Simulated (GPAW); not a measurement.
# Cost against accuracy in the optics of AlP, part 2 of 2

Settings are changed, step by step, from a base run on AlP. The cell comes from an older database entry, whose edges can differ from later determinations, mostly by under a per cent.

GPAW 26.7.0; DFT, PBE, plane-wave PAW (GPAW data sets), scalar-relativistic, RPA, optical limit.

So far. Step 6 (Broadening, 0.3 eV): ε∞ goes from 7.57 to 7.55 and the main peak goes from 4.48 to 4.54 eV, at about the same cost with the bands' step included (this step alone took 4.6 s, against 4.7 s). Step 7 (Bootstrap kernel with scissors of 1 eV): ε∞ goes from 7.57 to 7.31 and the main peak goes from 4.48 to 5.31 eV, at about the same cost with the bands' step included (this step alone took 4.6 s, against 4.7 s). Kernel and scissors change together here, so their effects are mixed.

The database entry behind the starting cell differs from later determinations by our own check (0.1 to 0.3 % short, probably kX units), so it need not match the best structure at ambient conditions.

## Step 8: Coarser mesh, 8×8×8

A change of the response mesh tests the sum over the zone.

This step: DFT, PBE, plane-wave PAW (GPAW data sets), scalar-relativistic, bands at fixed density (GPAW 26.7.0).

Input file nscf.py:

```python
from ase.dft.bandgap import bandgap
from gpaw import GPAW, FermiDirac

calc = GPAW('gs.gpw').fixed_density(kpts={'size': (8, 8, 8), 'gamma': True}, nbands=22, convergence={'bands': 16},
                                    occupations=FermiDirac(0.001), txt='nscf.txt')
print('gap (eV)', bandgap(calc, output=None)[0])
print('direct gap (eV)', bandgap(calc, direct=True, output=None)[0])
calc.write('full.gpw', mode='all')
```

Started as:

```
$ OMP_NUM_THREADS=1 python nscf.py
```

Numbers of over 12 decimals in the logs are rounded to 6 here.

Output:

```text
Diagonalizing LCAO Hamiltonian
Converting LCAO to pw mode
convergence criteria:
- Maximum integral of absolute [eigenst]ate change: 4e-08 eV^2 / valence electron
maximum number of iterations: 150

SCF iterations
|iter     |      energy | eigst |  dens |
|iter:   1||             | +2.55 |       |
|iter:   2||             | +1.18 |       |
|iter:   3||             | -1.14 |       |
|iter:   4||             | -2.85 |       |
|iter:   5||             | -4.65 |       |
|iter:   6||             | -6.05 |       |
|iter:   7||             | -7.25 |       |
|iter:   8||             | -8.12c|       |
SCF steps: 8
  __  _  _
 | _ |_)|_||  |
 |__||  | ||/\| - 26.7.0

Versions:
  Python: 3.12.14
  ASE:    3.29.0
  Numpy:  2.5.5
  Scipy:  1.18.1
  Libxc:  7.0.0

Input parameters:
  mode=PW(ecut=450.000000),
  convergence={'bands': 16},
  gpts=array([20, 20, 20]),
  kpts=MonkhorstPack(size=(8, 8, 8), gamma=True),
  maxiter=150,
  nbands=22,
  occupations=Occupations(name='fermi-dirac', width=0.001, fixmagmom=False),
  parallel={},
  xc=XC(name='PBE')

--- standard output ---
gap (eV) 1.566568
direct gap (eV) 3.343292
```

Run time: 6.4 s. Hardware: 1 thread of Arm Neoverse V2, shared host; peak memory 0.14 GiB.

Against step 2 (now k-mesh 8×8×8), the gap on the k-mesh stays at 1.57 eV.

## Step 9: Dielectric function on the coarser mesh, 8×8×8

The spectrum is a sum over the zone, so the mesh is the first thing to converge.

This step: DFT, PBE, plane-wave PAW (GPAW data sets), scalar-relativistic, RPA, optical limit (GPAW 26.7.0).

Input file df.py:

```python
from gpaw.response.df import DielectricFunction

df = DielectricFunction('full.gpw', frequencies={'type': 'nonlinear', 'domega0': 0.03, 'omega2': 8},
                        ecut=50,
                        eta=0.15,
                        nbands=16,
                        txt='df.txt')
for direction in ['x']:
    df.get_dielectric_function(xc='RPA', direction=direction, filename=f'df_{direction}.csv')
```

Started as:

```
$ OMP_NUM_THREADS=1 python df.py
```

Output:

```text
Using integrator: PointIntegrator
NonLinearFrequencyDescriptor(from 0.000 to 35.755 eV, 419 points)
Nonperiodic BCs:  [False False False]
Using integrator: PointIntegrator
NonLinearFrequencyDescriptor(from 0.000 to 35.755 eV, 419 points)
Nonperiodic BCs:  [False False False]

Calculating chi0 body with:
    Ground state adapter containing:
    Number of spins: 1
    Number of kpoints: 512
    Number of irreducible kpoints: 29
    Number of completely occupied states: 4
    Number of partially occupied states: 4

    Linear response parametrization:
    q_c: [0.0, 0.0, 0.0]
[...]
Calculating chi0 optical extensions with:
    Ground state adapter containing:
    Number of spins: 1
    Number of kpoints: 512
    Number of irreducible kpoints: 29
    Number of completely occupied states: 4
    Number of partially occupied states: 4

    Linear response parametrization:
    Number of frequency points: 419
    Planewave cutoff: 50.0
    Number of bands: 16
    Number of planewaves: 27
    Broadening (eta): 0.15
Integrating chi0 head and wings.

Symmetries of q_c:
    Direct symmetries (Uq -> q): 24
    Indirect symmetries (TUq -> q): 24
In total 48 allowed symmetries.

29 groups of equivalent kpoints. 94.3359375% reduction.

Integral kind: spectral function wings
```

It took 2.2 s on 1 thread; peak memory 0.2 GiB.

Read-outs, printed or worked out from the files:

```
electronic dielectric constant ε∞, mean over x, y and z (by symmetry where fewer were run) : 7.767
```

The sum runs over mesh points 0.25 Å⁻¹ apart with no interpolation, so peaks are partly noise of the mesh and static values carry its error.

The Im ε has structure finer than the step of the table below, so its rows give means over 1 eV, whole bins alone (the curve runs from 0 to 19.1 eV). Peaks (eV: height): base run 4.5: 22.3; dielectric function on the coarser mesh, 8×8×8 4.5: 27.5, 5.7: 12.9.

The runs together. Im ε against photon energy; means over each step:

```tsv
photon energy (eV)	base run	dielectric function on the coarser mesh, 8×8×8
1	0.0903	0.0985
2	0.259	0.293
3	1.11	1.67
4	12.5	14.5
5	15.5	12.3
6	9.22	10.7
7	5.01	5.59
8	3.36	2.47
9	2.33	2.51
10	1.71	1.87
11	1.21	1.20
12	0.777	0.792
13	0.619	0.552
14	0.426	0.476
15	0.357	0.387
16	0.327	0.299
17	0.324	0.323
18	0.272	0.262
```

ε∞ goes from 7.57 to 7.77, in 26 % of the base run's time with the bands' step included (this step alone took 2.2 s, against 4.7 s).

## Step 10: The ladder

Times include the step that made the bands; memory is that of the last step alone.

Times are for 1 thread of Arm Neoverse V2, shared host. Results by setting:

```tsv
no.	run	electronic dielectric constant ε∞, mean over x, y and z (by symmetry where fewer were run)	time	memory (GiB)
1	dielectric function, RPA	7.567	33 s	0.21
2	tetrahedron sum	7.506	35 s	0.22
3	local-field cutoff, 15 eV	8.632	32 s	0.2
4	broadening, 0.3 eV	7.549	33 s	0.21
5	bootstrap kernel with scissors of 1 eV	7.306	32 s	0.21
6	dielectric function on the coarser mesh, 8×8×8 (k not converged)	7.767	8.6 s	0.2
```

## Step 11: Results

```yaml
electronic_dielectric_constant_eps_infinity_mean_over_x_y_and_z_by_symmetry_where_fewer_were_run_rpa: 7.57
main_peak_of_im_epsilon_first_axis: 4.48 eV
```

What this shows: ε∞ moves most in “local-field cutoff, 15 eV” (+14 %), “bootstrap kernel with scissors of 1 eV” (-3 %) and “dielectric function on the coarser mesh, 8×8×8” (+3 %). It changes by under 1 % in “tetrahedron sum” and “broadening, 0.3 eV”. On the mesh the gap is 1.57 eV and the least direct gap 3.34 eV, so on this mesh the band edges lie at different points. Across the runs of step 10 the electronic dielectric constant ε∞, mean over x, y and z (by symmetry where fewer were run) runs from 7.31 (bootstrap kernel with scissors of 1 eV) to 8.63 (local-field cutoff, 15 eV), while the wall time spans a factor of 4.1. In the base spectrum excitons and phonon-assisted transitions are missing; PBE gaps are as a rule too small, which pulls the onset down and ε∞ up. Long-range and bootstrap kernels model the attraction of electron and hole only roughly. The sum runs over mesh points, so small or evenly spaced maxima can still be ripples of the mesh. The curves end at 19 eV, about where the summed bands run out. Besides steps told in other documents, this task had 1 run with a known fault of program or setting; those not told in a step above aren't shown.

[Machine, clock and banner lines and Python warnings are left out of the logs.]

[Logs are printed without paths, hosts, clocks, repeated set-up lines and the standing remarks that a program may print on its own settings, such as how far it seeks lower states.]

[Hosts, paths, dates, database ids (printed as entryN), source tags and the programs' standing remarks are cut or masked in the printed files.]
